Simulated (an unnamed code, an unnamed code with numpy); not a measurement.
# CsH: doping and the phonons, part 3 of 3

Aim: how do added electrons or holes change the phonons of CsH? The cell was relaxed beforehand at this level; its volume lies 13.5 % under that of the starting entry.

unnamed code; DFT LDA, scalar-relativistic, plane waves, PAW.

So far, highest frequency (cm⁻¹): step 4 (phonons, charge -0.3 e/cell) 576; step 10 (charge 0 e/cell) 722. The relaxed cell has a = 3.639 Å (conventional setting).

### 12. Phonons, charge 0.04 e/cell

input.yaml

```yaml
crystal:
  lattice:
    - [3.6385985973, 0.0, 0.0]
    - [0.0, 3.6385985973, 0.0]
    - [0.0, 0.0, 3.6385985973]
  atoms:
    - { symbol: Cs, position: [0.0, 0.0, 0.0] }
    - { symbol: H, position: [0.5, 0.5, 0.5] }
total_charge: 0.04
kpoints:
  mp_grid: { grid: [10, 10, 10] }
hamiltonian:
  xc: lda
scf:
  occupations: { method: fermi_dirac, width: 0.05 }
  n_extra_bands: 8
output:
  eigenvalues: true
phonons:
  method: dfpt
  qmesh: [2, 2, 2]
  temperatures: { t_max: 1000, t_step: 50 }
  qpath:
    path:
      - [[0.0, 0.0, 0.0], [0.0, 0.5, 0.0], [0.5, 0.5, 0.0], [0.0, 0.0, 0.0], [0.5, 0.5, 0.5], [0.0, 0.5, 0.0]]
      - [[0.5, 0.5, 0.5], [0.5, 0.5, 0.0]]
    npoints: 10
```

Started as:

```console
$ dft run input.yaml --threads 4 --pin off --max-ram 8192MiB --backend cpu --events-out ev --progress --plain --runs-dir out
```

Numbers of over 12 decimals in the logs are rounded to 6 here.

The program printed:

```text
[...]
Crystal: 2 atoms, lattice volume = 48.173 Å³
Basis set: ecut = 420 eV, 925 PW (Γ), exchange–correlation on 50×50×50 points (8 copies of the dense FFT grid, shifted against one another)
Bands: 13, of which v1, the nominal top of the filled ones, is band 5 counted from 1 (4 counted from 0)
Symmetry: 48 space group operations
k-points: 56 of 1000
[...]
k-point 55: bands = [... 1 lower, -3.4972, -3.4972, -3.4972, 5.2723, 7.7664, 7.7664, 7.7664, 17.3809, ... 4 higher]
[...]
ASR residual: 5.352e-5 → 0.000e0 eV/Å²; symmetrization residual: 2.507e-7 eV/Å²
  ASR residual per site (eV/Å²): 5.35e-5 1.26e-5
  Γ frequencies (cm⁻¹): 0.00 0.00 0.00 421.58 421.58 421.58
--- Phonons (arbitrary-q DFPT): 4 irreducible q on the 2×2×2 mesh ---
[...]
interpolated dispersion: 62 rows × 6 modes
[...]
[key lines of the parts left out:]
SCF converged after 8 iterations
Free energy (F): -5521.166152 eV
Fermi energy:    5.074332 eV
```

The job ended after 16 s (4 threads of Arm Neoverse V2, shared host; peak memory 0.58 GiB).

### 13. Ground state, charge 0.12 e/cell

input.yaml, the sections that differ from step 12:

```yaml
total_charge: 0.12
output:
  forces: true
  stress: true
  eigenvalues: true
  populations: true
# crystal, kpoints, hamiltonian, scf: as in step 12
# phonons: removed
```

The program printed:

```text
[...]
Crystal: 2 atoms, lattice volume = 48.173 Å³
Basis set: ecut = 420 eV, 925 PW (Γ)
Bands: 13, of which v1, the nominal top of the filled ones, is band 5 counted from 1 (4 counted from 0)
Symmetry: 48 space group operations
[...]
k-points: 56 of 1000
[...]
k-point 2: bands = [... 1 lower, -2.9754, -1.9967, -1.9967, 3.7977, 8.8272, 9.3379, 12.5637, 13.3992, ... 4 higher]
  k-point 55: bands = [... 1 lower, -3.4343, -3.4343, -3.4343, 5.1688, 7.8100, 7.8100, 7.8100, 17.4427, ... 4 higher]
--- Löwdin populations: 2 sites ---
  site symbol       q [e]
     0     Cs      8.2679
     1      H      1.4951
  spilling = 0.011840 (of n_electrons = 9.880000)
[key lines of the parts left out:]
SCF converged after 7 iterations
Free energy (F): -5521.562445 eV
Fermi energy:    4.852089 eV
P = ⅓ Tr σ = 1.6479 GPa (16.479 kbar)
```

Elapsed: 0.86 s, on 4 threads; peak memory 0.32 GiB.

### 14. Phonons, charge 0.12 e/cell

input.yaml, the sections that differ from step 13:

```yaml
output:
  eigenvalues: true
phonons:
  method: dfpt
  qmesh: [2, 2, 2]
  temperatures: { t_max: 1000, t_step: 50 }
  qpath:
    path:
      - [[0.0, 0.0, 0.0], [0.0, 0.5, 0.0], [0.5, 0.5, 0.0], [0.0, 0.0, 0.0], [0.5, 0.5, 0.5], [0.0, 0.5, 0.0]]
      - [[0.5, 0.5, 0.5], [0.5, 0.5, 0.0]]
    npoints: 10
# crystal, total_charge, kpoints, hamiltonian, scf: as in step 13
```

The program printed:

```text
[...]
Crystal: 2 atoms, lattice volume = 48.173 Å³
Basis set: ecut = 420 eV, 925 PW (Γ), exchange–correlation on 50×50×50 points (8 copies of the dense FFT grid, shifted against one another)
Bands: 13, of which v1, the nominal top of the filled ones, is band 5 counted from 1 (4 counted from 0)
Symmetry: 48 space group operations
k-points: 56 of 1000
[...]
k-point 55: bands = [... 1 lower, -3.4343, -3.4343, -3.4343, 5.1688, 7.8100, 7.8100, 7.8100, 17.4427, ... 4 higher]
[...]
ASR residual: 6.056e-5 → 0.000e0 eV/Å²; symmetrization residual: 9.935e-8 eV/Å²
  ASR residual per site (eV/Å²): 2.36e-5 6.06e-5
  Γ frequencies (cm⁻¹): 0.00 0.00 0.00 426.79 426.79 426.79
--- Phonons (arbitrary-q DFPT): 4 irreducible q on the 2×2×2 mesh ---
[...]
interpolated dispersion: 62 rows × 6 modes
[...]
[key lines of the parts left out:]
SCF converged after 8 iterations
Free energy (F): -5521.562445 eV
Fermi energy:    4.852094 eV
```

The job ended after 16 s (4 threads; peak memory 0.58 GiB).

No LO-TO term. Phonon branches along the path, in cm⁻¹:

| point | branch 1 | branch 2 | branch 3 | branch 4 | branch 5 | branch 6 |
| --- | --- | --- | --- | --- | --- | --- |
| Γ | 0 | 0 | 0 | 427 | 427 | 427 |
| halfway | 23 | 23 | 71 | 438 | 438 | 554 |
| X | 32 | 32 | 97 | 448 | 448 | 657 |
| halfway | 30 | 67 | 93 | 436 | 463 | 574 |
| M | 27 | 89 | 89 | 423 | 477 | 477 |
| halfway | 26 | 68 | 69 | 437 | 510 | 510 |
| Γ | 0 | 0 | 0 | 427 | 427 | 427 |
| halfway | 66 | 66 | 67 | 490 | 490 | 490 |
| R | 84 | 84 | 84 | 519 | 519 | 519 |
| halfway | 64 | 65 | 90 | 468 | 468 | 538 |
| X | 32 | 32 | 97 | 448 | 448 | 657 |
| jump to R | 84 | 84 | 84 | 519 | 519 | 519 |
| halfway | 62 | 86 | 86 | 473 | 498 | 498 |
| M | 27 | 89 | 89 | 423 | 477 | 477 |

The phonon branches as a text plot (rows in cm⁻¹):

```
    643 |      ***                                      **
    616 |     *   *                                    *
    588 |    *     *                                  *
    561 |   *                                        *
    534 |           *                               *
    506 |            **   *****            *********      ****
    479 |  *        ******     *     ******        **       *****
    452 | *  *******            *   *                *****    *
    424 |****       ****************                           **
    397 |
    369 |
    342 |
    315 |
    287 |
    260 |
    233 |
    205 |
    178 |
    151 |
    123 |
     96 |     *************                  ********************
     68 |   **     ***    *****        ******    *****     ***
     41 | **  *********  ****  **   ***               ****    ***
     14 |*****         **    *******
         Γ      X      M          Γ            R        X|R     M
```

On this path the spectrum ends at 657 cm⁻¹ (at X). No branch goes imaginary on this path.

### 15. Self-consistent run, charge 0.3 e/cell

input.yaml, the sections that differ from step 14:

```yaml
total_charge: 0.3
output:
  forces: true
  stress: true
  eigenvalues: true
  populations: true
# crystal, kpoints, hamiltonian, scf: as in step 14
# phonons: removed
```

The program printed:

```text
[...]
Crystal: 2 atoms, lattice volume = 48.173 Å³
Basis set: ecut = 420 eV, 925 PW (Γ)
Bands: 13, of which v1, the nominal top of the filled ones, is band 5 counted from 1 (4 counted from 0)
Symmetry: 48 space group operations
[...]
k-points: 56 of 1000
[...]
k-point 2: bands = [... 1 lower, -2.8389, -1.8515, -1.8515, 3.6755, 8.9758, 9.4543, 12.5741, 13.4992, ... 4 higher]
  k-point 55: bands = [... 1 lower, -3.2870, -3.2870, -3.2870, 4.9252, 7.9100, 7.9100, 7.9100, 17.5867, ... 4 higher]
--- Löwdin populations: 2 sites ---
  site symbol       q [e]
     0     Cs      8.2249
     1      H      1.3808
  spilling = 0.009722 (of n_electrons = 9.700000)
[key lines of the parts left out:]
SCF converged after 6 iterations
Free energy (F): -5522.401992 eV
Fermi energy:    4.499264 eV
P = ⅓ Tr σ = 4.3991 GPa (43.991 kbar)
```

Run time: 0.81 s. Hardware: 4 threads; peak memory 0.32 GiB; 2.4 s of CPU time.

### 16. Phonons, charge 0.3 e/cell

input.yaml, the sections that differ from step 15:

```yaml
output:
  eigenvalues: true
phonons:
  method: dfpt
  qmesh: [2, 2, 2]
  temperatures: { t_max: 1000, t_step: 50 }
  qpath:
    path:
      - [[0.0, 0.0, 0.0], [0.0, 0.5, 0.0], [0.5, 0.5, 0.0], [0.0, 0.0, 0.0], [0.5, 0.5, 0.5], [0.0, 0.5, 0.0]]
      - [[0.5, 0.5, 0.5], [0.5, 0.5, 0.0]]
    npoints: 10
# crystal, total_charge, kpoints, hamiltonian, scf: as in step 15
```

The program printed:

```text
[...]
Crystal: 2 atoms, lattice volume = 48.173 Å³
Basis set: ecut = 420 eV, 925 PW (Γ), exchange–correlation on 50×50×50 points (8 copies of the dense FFT grid, shifted against one another)
Bands: 13, of which v1, the nominal top of the filled ones, is band 5 counted from 1 (4 counted from 0)
Symmetry: 48 space group operations
k-points: 56 of 1000
[...]
k-point 55: bands = [... 1 lower, -3.2871, -3.2871, -3.2871, 4.9251, 7.9100, 7.9100, 7.9100, 17.5866, ... 4 higher]
[...]
ASR residual: 2.400e-6 → 0.000e0 eV/Å²; symmetrization residual: 1.444e-7 eV/Å²
  ASR residual per site (eV/Å²): 5.45e-7 2.40e-6
  Γ frequencies (cm⁻¹): 0.00 0.00 0.00 424.14 424.14 424.14
--- Phonons (arbitrary-q DFPT): 4 irreducible q on the 2×2×2 mesh ---
[...]
interpolated dispersion: 62 rows × 6 modes
[...]
[key lines of the parts left out:]
SCF converged after 8 iterations
Free energy (F): -5522.401992 eV
Fermi energy:    4.499207 eV
```

It took 17 s on 4 threads; peak memory 0.58 GiB; 63 s of CPU time.

### 17. The series

This step: DFT LDA, scalar-relativistic, plane waves, PAW (unnamed code with numpy post-processing).

At the cell of the ground state; adiabatic phonons, no LO-TO term. Series, by row:

| cell charge x on a uniform background (positive: holes) (e/cell) | carriers (cm^-3) | pressure change (GPa) | gap between the band sets (eV) | Fermi level - valence top (eV) | largest force component (eV/Å) | highest Γ mode (cm⁻¹) | lowest optical Γ mode (cm⁻¹) | lowest mode off Γ (cm⁻¹) |
| --- | --- | --- | --- | --- | --- | --- | --- | --- |
| -0.3 | 6.23e21 | -4.472 | 2.396 | 3.206 | 0 | 388.3 | 388.3 | 32.1 |
| -0.12 | 2.49e21 | -2.051 | 2.407 | 2.899 | 0 | 409.7 | 409.7 | 32.8 |
| -0.04 | 8.30e20 | -0.734 | 2.416 | 2.657 | 0 | 402.7 | 402.7 | 30.9 |
| 0 | 0 | 0 | 2.42 | - | 0 | 416.2 | 416.2 | 28 |
| 0.04 | 8.30e20 | 0.529 | 2.494 | -0.198 | 0 | 421.6 | 421.6 | 27.8 |
| 0.12 | 2.49e21 | 1.651 | 2.629 | -0.3291 | 0 | 426.8 | 426.8 | 27 |
| 0.3 | 6.23e21 | 4.402 | 2.924 | -0.4869 | 0 | 424.1 | 424.1 | 24.6 |

The frequency by cell charge x on a uniform background (positive: holes):

| cell charge x on a uniform background (positive: holes) (e/cell) | highest Γ mode (cm⁻¹) | lowest optical Γ mode (cm⁻¹) | lowest mode off Γ (cm⁻¹) |
| --- | --- | --- | --- |
| -0.300 | 388 | 388 | 32.1 |
| -0.120 | 410 | 410 | 32.8 |
| -0.040 | 403 | 403 | 30.9 |
| 0.000 | 416 | 416 | 28 |
| 0.040 | 422 | 422 | 27.8 |
| 0.120 | 427 | 427 | 27 |
| 0.300 | 424 | 424 | 24.6 |

### 18. Results

| Quantity | Value |
| --- | --- |
| cell charge x on a uniform background (positive: holes) (e/cell), first and last | -0.3 and 0.3 |
| pressure change (GPa), first and last | -4.472 and 4.402 |
| gap between the band sets (eV), first and last | 2.396 and 2.924 |
| Fermi level - valence top (eV), first and last | 3.206 and -0.4869 |
| highest Γ mode (cm⁻¹), first and last | 388.3 and 424.1 |
| lowest optical Γ mode (cm⁻¹), first and last | 388.3 and 424.1 |
| lowest mode off Γ (cm⁻¹), first and last | 32.1 and 24.6 |

With electrons at 6.2e21 cm⁻³ the highest zone-centre frequency falls by 6.7 %. With holes at 6.2e21 cm⁻³ the highest zone-centre frequency rises by 1.9 %. The highest zone-centre frequency goes from 416 to 424 cm⁻¹ at the last point. The lowest frequency off the zone centre on the q-mesh goes from 28 to 25 cm⁻¹ at the last point. Frequencies are ranked by size, not followed by pattern, so where modes cross a single mode can soften far more than these figures show. The ions stay at the places of the neutral crystal. The added charge is neutralised by a uniform background, so no dopant atoms are present, and the pressure of such a cell depends on that convention. Spin–orbit coupling is left out, which can shift and split bands of the heavier elements.

[Launcher and loader lines and one remark on files are left out of these logs.]

[Logs are printed without paths, hosts, clocks, repeated set-up lines and the standing remarks that a program may print on its own settings, such as how far it seeks lower states.]

[Hosts, paths, dates, database ids (printed as entryN), source tags and the programs' standing remarks are cut or masked in the printed files.]
